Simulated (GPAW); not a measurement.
# Near-edge structure at the O K edge of NaHO (P2_1), part 3 of 3

Aim: the near-edge shape at the O K edge of NaHO (P2_1), and what the core hole does to it.

GPAW 26.7.0; X-ray absorption from dipole matrix elements to empty bands, plane-wave PAW LDA.

So far. Step 5 (Spectrum with FCH, O atom 3): The hole costs E(hole) − E(ground) = 531.86 eV, and the lowest empty level of the hole cell on the spectrum's mesh lies at 3.10 eV, which puts the zero at 534.96 eV. One term is added: -8.83 eV, since the hole is spin-paired here and a spin-polarised one costs that much less in the free atom (computed apart). The photon energy is then 526.13 eV.

## 8. Spectrum with FCH, O atom 3

A smaller cell brings the holes closer; here they are 3.3 Å apart.

Changed against the first core-hole run: supercell atoms from 12 to 6; the field's mesh follows (4×4×4 to 5×6×4).

Contents of xas.py:

```python
import numpy as np
from ase import Atoms
from ase.parallel import parprint, paropen
from gpaw import GPAW, PW, FermiDirac, Mixer, MixerDif, setup_paths
from gpaw.test import gen
setup_paths.insert(0, '.')
gen('O', name='fch1s', xcname='LDA', corehole=(1, 0, 1), write_xml=True)
from gpaw.mpi import world
world.barrier()

atoms = Atoms('Na2O2H2',
    cell=[[0, -3.3464428, 0],
     [-3.42586997, 0, 0],
     [1.57462326, 0, -5.05565968]],
    scaled_positions=[[0.70339665, 0.15946437, 0.30561917],
     [0.20339665, 0.84053563, 0.69438083],
     [0.72619729, 0.36532084, 0.76127584],
     [0.22619729, 0.63467916, 0.23872416],
     [0.57044606, 0.45879951, 0.92345621],
     [0.07044606, 0.54120049, 0.07654379]],
    pbc=True)
atoms.calc = calc = GPAW(legacy_gpaw=True, mode=PW(500, force_complex_dtype=True), xc='LDA', setups={2: 'fch1s'},
    kpts={'size': (5, 6, 4), 'gamma': True}, occupations=FermiDirac(0.02),
    charge=0, mixer=Mixer(0.1, 5, 50), maxiter=150,
    convergence={'density': 0.0001, 'eigenstates': 1e-6}, txt='scf.txt')
energy = atoms.get_potential_energy() + calc.get_reference_energy()
ef = calc.get_fermi_level()
out = dict(energy=energy, fermi=ef, forces=atoms.get_forces().tolist())
parprint(f'all-electron energy {energy:.4f} eV, Fermi level {ef:.4f} eV')
ev = np.array([[calc.get_eigenvalues(k, s) for k in range(len(calc.get_ibz_k_points()))] for s in range(calc.get_number_of_spins())])
out['homo'], out['lumo'], out['counts'] = ev[ev < ef].max(), ev[ev > ef].min(), sorted(set((ev < ef).sum((0, 2)).tolist()))
out['filled'] = (ev[:, 0] < ef).sum(1).tolist()

from ase.units import Ha
from gpaw.xas import dipole_matrix_elements
nb = int(calc.get_number_of_electrons() / 2) + 38
top = nb
nscf = calc.fixed_density(kpts={'size': (7, 7, 5), 'gamma': True},
    convergence={'eigenstates': 1.0}, txt='nscf.txt')
nscf.diagonalize_full_hamiltonian(nbands=nb)
cell = atoms.cell.array
ops = [cell.T @ U.T @ np.linalg.inv(cell.T) for U in nscf.wfs.kd.symmetry.op_scc]
filled = [14]  # bands filled in the ground state, by spin
E = np.arange(-6, 34, 0.1)
fwhm = np.interp(E, [4, 25], [0.9, 3.5])
Y, X, zero, highest = 0, 0, 1e9, 1e9
for spin in range(nscf.get_number_of_spins()):
    wfs = nscf.wfs
    mine = wfs.bd.get_slice()  # this rank's bands
    A = dipole_matrix_elements(wfs.setups[2])
    eps = np.zeros((wfs.kd.nibzkpts, nb))
    d = np.zeros((3, A.shape[1], wfs.kd.nibzkpts, nb), complex)
    for kpt in wfs.kpt_u:
        if kpt.s == spin and 2 in kpt.P_ani:
            eps[kpt.k, mine] = kpt.eps_n * Ha
            d[:, :, kpt.k, mine] = (kpt.weight * wfs.nspins / 2) ** 0.5 * np.inner(A, kpt.P_ani[2])
    world.sum(eps)
    world.sum(d)
    T = np.einsum('amkn,bmkn->abkn', d, d.conj()).real
    T = sum(np.einsum('ai,ijkn,bj->abkn', R, T, R) for R in ops) / len(ops)
    empty = np.ones_like(eps, bool) & (np.arange(nb) >= filled[spin])
    zero, highest = min(zero, eps[empty].min()), min(highest, eps[:, top - 1].min())
    lines = [(eps, T, empty)] if spin == 0 else lines + [(eps, T, empty)]
for eps, T, empty in lines:
    f = np.einsum('aakn->akn', T).reshape(3, -1)
    x = eps.ravel() - zero
    w = np.interp(x, E, fwhm) / 2.35482
    g = np.exp(-0.5 * ((E[:, None] - x) / w) ** 2) / (w * (2 * np.pi) ** 0.5)
    Y = Y + (f * empty.ravel()) @ g.T
    X = X + (f * ~empty.ravel()) @ g.T
out.update(E=E.round(2).tolist(), xas=Y.tolist(), xes=X.tolist(), zero=zero, valid=highest - zero, nk=len(eps), nb=nb)
for i in range(0, len(E), 10):
    parprint(f'{E[i]:7.2f}', *(f'{v:10.3e}' for v in Y[:, i]))
import json
with paropen('out.json', 'w') as f:
    json.dump(out, f)
```

On the command line:

```bash
$ OMP_NUM_THREADS=1 mpirun -n 4 gpaw python xas.py
```

Numbers of over 12 decimals in the logs are rounded to 6 here.

What it wrote:

```text
Input parameters:
  convergence: {density: 0.0001,
                eigenstates: 1e-06}
  kpts: {gamma: True,
         size: (5, 6, 4)}
  maxiter: 150
  mixer: {backend: pulay,
          beta: 0.1,
          method: separate,
          nmaxold: 5,
          weight: 50}
  mode: {ecut: 500.0,
         force_complex_dtype: True,
         name: pw}
  occupations: {fixmagmom: False,
                name: fermi-dirac,
[...]
*p    :    -0.067100
*d    :     0.000000
--------------------------------

Diagonalizing with gridspacing h=0.050

state   all-electron     PAW
-------------------------------
2s:      -1.594915    -1.596334
2p:      -1.067100    -1.073375
*d:                   -0.060686
*f:                   -0.013559
-------------------------------
all-electron energy -12374.9784 eV, Fermi level 1.2395 eV
[...]
32.00  3.703e-05  4.923e-05  4.007e-05
  33.00  3.928e-05  4.754e-05  4.065e-05
[key lines of the parts left out:]
Converged after 13 iterations.
Dipole moment: (0.355725, 1.532300, -0.762964) |e|*Ang
Free energy:    -48.154013
Fermi level: 1.23949
```

It took 2.7 min on 4 MPI ranks of AMD EPYC 7R43, shared host; peak memory 0.43 GiB; 11 min of CPU time.

These settings depart from the first run's and aren't meant as converged.

Against the first run the r.m.s. difference is 11 %. The highest intensity below 16 eV goes from 5.8 eV (2.49) to 5.9 eV (2.64).

| E (eV) | first run | this run |
| --- | --- | --- |
| -2.0 | 0.00 | 0.00 |
| -0.5 | 0.00 | 0.00 |
| 1.0 | 0.22 | 0.19 |
| 2.5 | 0.88 | 0.80 |
| 4.0 | 1.82 | 1.53 |
| 5.5 | 2.40 | 2.40 |
| 7.0 | 1.54 | 1.86 |
| 8.5 | 0.69 | 0.72 |
| 10.0 | 0.61 | 0.64 |
| 11.5 | 0.71 | 0.72 |
| 13.0 | 0.87 | 0.94 |
| 14.5 | 0.84 | 0.91 |
| 16.0 | 0.72 | 0.75 |
| 17.5 | 0.72 | 0.72 |
| 19.0 | 0.94 | 0.93 |
| 20.5 | 1.04 | 1.06 |
| 22.0 | 0.94 | 0.96 |
| 23.5 | 0.86 | 0.88 |
| 25.0 | 0.81 | 0.81 |
| 26.5 | 0.68 | 0.69 |
| 28.0 | 0.54 | 0.56 |
| 29.5 | 0.53 | 0.53 |
| 31.0 | 0.61 | 0.60 |

## 9. Spectrum with FCH, O atom 3

Another set-up is tried: mixing parameter to 0.9 and limit of SCF steps to 50.

Changes to xas.py since step 8:

```diff
@@ -10,16 +10,22 @@
 
-atoms = Atoms('Na2O2H2',
-    cell=[[0, -3.3464428, 0],
-     [-3.42586997, 0, 0],
-     [1.57462326, 0, -5.05565968]],
-    scaled_positions=[[0.70339665, 0.15946437, 0.30561917],
-     [0.20339665, 0.84053563, 0.69438083],
-     [0.72619729, 0.36532084, 0.76127584],
-     [0.22619729, 0.63467916, 0.23872416],
-     [0.57044606, 0.45879951, 0.92345621],
-     [0.07044606, 0.54120049, 0.07654379]],
+atoms = Atoms('Na4O4H4',
+    cell=[[-3.42586997, 3.3464428, 0],
+     [-3.42586997, -3.3464428, 0],
+     [1.85124672, 0, 5.05565968]],
+    scaled_positions=[[0.07522427, 0.77862093, 0.69438083],
+     [0.57522427, 0.27862093, 0.69438083],
+     [0.47137907, 0.67477572, 0.30561917],
+     [0.97137907, 0.17477572, 0.30561917],
+     [0.93892385, 0.66512115, 0.23872416],
+     [0.43892385, 0.16512114, 0.23872416],
+     [0.58487886, 0.81107615, 0.76127584],
+     [0.08487885, 0.31107615, 0.76127584],
+     [0.98244862, 0.55289468, 0.07654379],
+     [0.48244862, 0.05289468, 0.07654379],
+     [0.69710532, 0.76755138, 0.92345621],
+     [0.19710532, 0.26755138, 0.92345621]],
     pbc=True)
-atoms.calc = calc = GPAW(legacy_gpaw=True, mode=PW(500, force_complex_dtype=True), xc='LDA', setups={2: 'fch1s'},
-    kpts={'size': (5, 6, 4), 'gamma': True}, occupations=FermiDirac(0.02),
-    charge=0, mixer=Mixer(0.1, 5, 50), maxiter=150,
+atoms.calc = calc = GPAW(legacy_gpaw=True, mode=PW(500, force_complex_dtype=True), xc='LDA', setups={4: 'fch1s'},
+    kpts={'size': (4, 4, 4), 'gamma': True}, occupations=FermiDirac(0.02),
+    charge=0, mixer=Mixer(0.9, 5, 50), maxiter=50,
     convergence={'density': 0.0001, 'eigenstates': 1e-6}, txt='scf.txt')
@@ -35,10 +41,9 @@
 from gpaw.xas import dipole_matrix_elements
-nb = int(calc.get_number_of_electrons() / 2) + 38
-top = nb
-nscf = calc.fixed_density(kpts={'size': (7, 7, 5), 'gamma': True},
-    convergence={'eigenstates': 1.0}, txt='nscf.txt')
-nscf.diagonalize_full_hamiltonian(nbands=nb)
+nb = int(calc.get_number_of_electrons() / 2) + 72
+top, nb = nb, nb + 8 + nb // 12
+nscf = calc.fixed_density(kpts={'size': (3, 3, 3), 'gamma': True}, nbands=nb,
+    convergence={'bands': top, 'eigenstates': 5e-3}, maxiter=60, txt='nscf.txt')
 cell = atoms.cell.array
 ops = [cell.T @ U.T @ np.linalg.inv(cell.T) for U in nscf.wfs.kd.symmetry.op_scc]
-filled = [14]  # bands filled in the ground state, by spin
+filled = [28]  # bands filled in the ground state, by spin
 E = np.arange(-6, 34, 0.1)
@@ -49,3 +54,3 @@
     mine = wfs.bd.get_slice()  # this rank's bands
-    A = dipole_matrix_elements(wfs.setups[2])
+    A = dipole_matrix_elements(wfs.setups[4])
     eps = np.zeros((wfs.kd.nibzkpts, nb))
@@ -53,5 +58,5 @@
     for kpt in wfs.kpt_u:
-        if kpt.s == spin and 2 in kpt.P_ani:
+        if kpt.s == spin and 4 in kpt.P_ani:
             eps[kpt.k, mine] = kpt.eps_n * Ha
-            d[:, :, kpt.k, mine] = (kpt.weight * wfs.nspins / 2) ** 0.5 * np.inner(A, kpt.P_ani[2])
+            d[:, :, kpt.k, mine] = (kpt.weight * wfs.nspins / 2) ** 0.5 * np.inner(A, kpt.P_ani[4])
     world.sum(eps)
```

What it wrote:

```text
Input parameters:
  convergence: {density: 0.0001,
                eigenstates: 1e-06}
  kpts: {gamma: True,
         size: (4, 4, 4)}
  maxiter: 50
  mixer: {backend: pulay,
          beta: 0.9,
          method: separate,
          nmaxold: 5,
          weight: 50}
  mode: {ecut: 500.0,
         force_complex_dtype: True,
         name: pw}
  occupations: {fixmagmom: False,
                name: fermi-dirac,
[...]
*p    :    -0.067100
*d    :     0.000000
--------------------------------

Diagonalizing with gridspacing h=0.050

state   all-electron     PAW
-------------------------------
2s:      -1.594915    -1.596334
2p:      -1.067100    -1.073375
*d:                   -0.060686
*f:                   -0.013559
-------------------------------
all-electron energy -25281.4671 eV, Fermi level 2.6576 eV
[...]
32.00  4.114e-05  5.406e-05  4.109e-05
  33.00  4.326e-05  5.087e-05  4.055e-05
[key lines of the parts left out:]
Converged after 10 iterations.
Dipole moment: (-0.220353, 2.363275, -0.765834) |e|*Ang
Free energy:    -77.151508
Fermi level: 2.65763
```

Wall time 29 s (4 MPI ranks); peak memory 0.29 GiB; 1.9 min of CPU time.

The risk here was that the mixing parameter is far too large, yet the run reaches the same energy as before to within 5 meV: the setting changed the path, not the result.

This run also has another mesh (3×3×3 against 5×5×5), so the 18 % r.m.s. difference can't be laid on the changed setting alone. The highest intensity below 16 eV goes from 5.8 eV (2.49) to 5.8 eV (2.98).

## 10. With and without the hole

Both curves are counted from their own zero, so only the shift of weight within the empty states shows.

| E (eV) | no hole | FCH |
| --- | --- | --- |
| -2.0 | 0.00 | 0.00 |
| -1.0 | 0.00 | 0.00 |
| 0.0 | 0.01 | 0.02 |
| 1.0 | 0.15 | 0.22 |
| 2.0 | 0.45 | 0.82 |
| 3.0 | 0.69 | 1.00 |
| 4.0 | 1.12 | 1.82 |
| 5.0 | 1.21 | 2.23 |
| 6.0 | 2.02 | 2.45 |
| 7.0 | 2.45 | 1.54 |
| 8.0 | 1.77 | 0.93 |
| 9.0 | 1.05 | 0.61 |
| 10.0 | 0.88 | 0.61 |
| 11.0 | 0.88 | 0.68 |
| 12.0 | 0.88 | 0.75 |
| 13.0 | 1.02 | 0.87 |
| 14.0 | 0.97 | 0.88 |
| 15.0 | 0.85 | 0.79 |
| 16.0 | 0.75 | 0.72 |
| 17.0 | 0.67 | 0.69 |
| 18.0 | 0.72 | 0.78 |
| 19.0 | 0.89 | 0.94 |
| 20.0 | 1.06 | 1.04 |
| 21.0 | 1.10 | 1.02 |
| 22.0 | 1.05 | 0.94 |
| 23.0 | 0.97 | 0.88 |
| 24.0 | 0.93 | 0.84 |
| 25.0 | 0.89 | 0.81 |
| 26.0 | 0.82 | 0.73 |
| 27.0 | 0.71 | 0.62 |
| 28.0 | 0.60 | 0.54 |
| 29.0 | 0.55 | 0.52 |
| 30.0 | 0.56 | 0.56 |
| 31.0 | 0.61 | 0.61 |
| 32.0 | 0.65 | 0.63 |

With each curve scaled to its own mean, the area from −2 to 6 eV with the hole is 7.5 against 4.5, and the centre of weight from −1 to 20 eV moves by -0.7 eV, while the pattern of peaks shifts by -1.4 eV: the hole pulls the absorber's empty states down.

## 11. Outcome

| Item | Value |
| --- | --- |
| absorber and edge | O K, atom 3 of the ground-state input (counted from 1) |
| surroundings | 1 H at 0.97 Å, 3 Na at 2.30 to 2.38 Å and 2 Na at 2.46 to 2.49 Å (6-fold, site symmetry 1) |
| highest intensity below 16 eV | 5.8 eV above the zero, height 2.49 |
| photon energy of the zero, with the added terms | 526.1 eV (raw 535.0 eV; LDA puts this hole about 4 eV below PBE, itself good to a few eV) |

In words: The O K edge of atom 3, with 1 H at 0.97 Å, 3 Na at 2.30 to 2.38 Å and 2 Na at 2.46 to 2.49 Å (6-fold, site symmetry 1), has its highest intensity of the first 16 eV at 5.8 eV above the zero, near 532 eV in photon energy (LDA puts this hole about 4 eV below PBE, itself good to a few eV), 2.5 times the mean level of the first 20 eV (Gaussian full width 0.9 eV up to 4 eV, rising linearly to 3.5 eV at 25 eV). With each curve scaled to its own mean, the area from −2 to 6 eV with the hole is 7.5 against 4.5, and the centre of weight from −1 to 20 eV moves by -0.7 eV, while the pattern of peaks shifts by -1.4 eV: the hole pulls the absorber's empty states down. The neutral-cell energy lies +1.2 eV from the charged-cell zero, a gap made of the charged-cell error and of where the added electron settles. A cell with holes 3.3 Å apart changes the curve by 11 % r.m.s. (7 % after the best shift). At the O K edge of atom 3 polarisation matters most near 5.4 eV, where the curves differ by 2.3 on this scale. The holes are only 4.8 Å apart, so the shape is probably not converged with cell size; no larger cell was run here. The mesh is coarse (0.27 Å⁻¹ between points), so small maxima may be mesh ripples. The structure is a computed Materials Project entry and may be a hypothetical form.

[Banner, clock and machine lines of the logs are left out without a mark of their own.]

[Logs are printed without paths, hosts, clocks, repeated set-up lines and the standing remarks that a program may print on its own settings, such as how far it seeks lower states.]

[Hosts, paths, dates, database ids (printed as entryN), source tags and the programs' standing remarks are cut or masked in the printed files.]

[Lists of maxima count a maximum above −3 eV only where it reaches 4 % of the highest in the window and stands out from its surroundings by 2 % of it (1.5 % where it reaches 55 %); shoulders and weaker maxima are passed over, and of the rest the first, up to two pre-edge ones and the few strongest are named.]
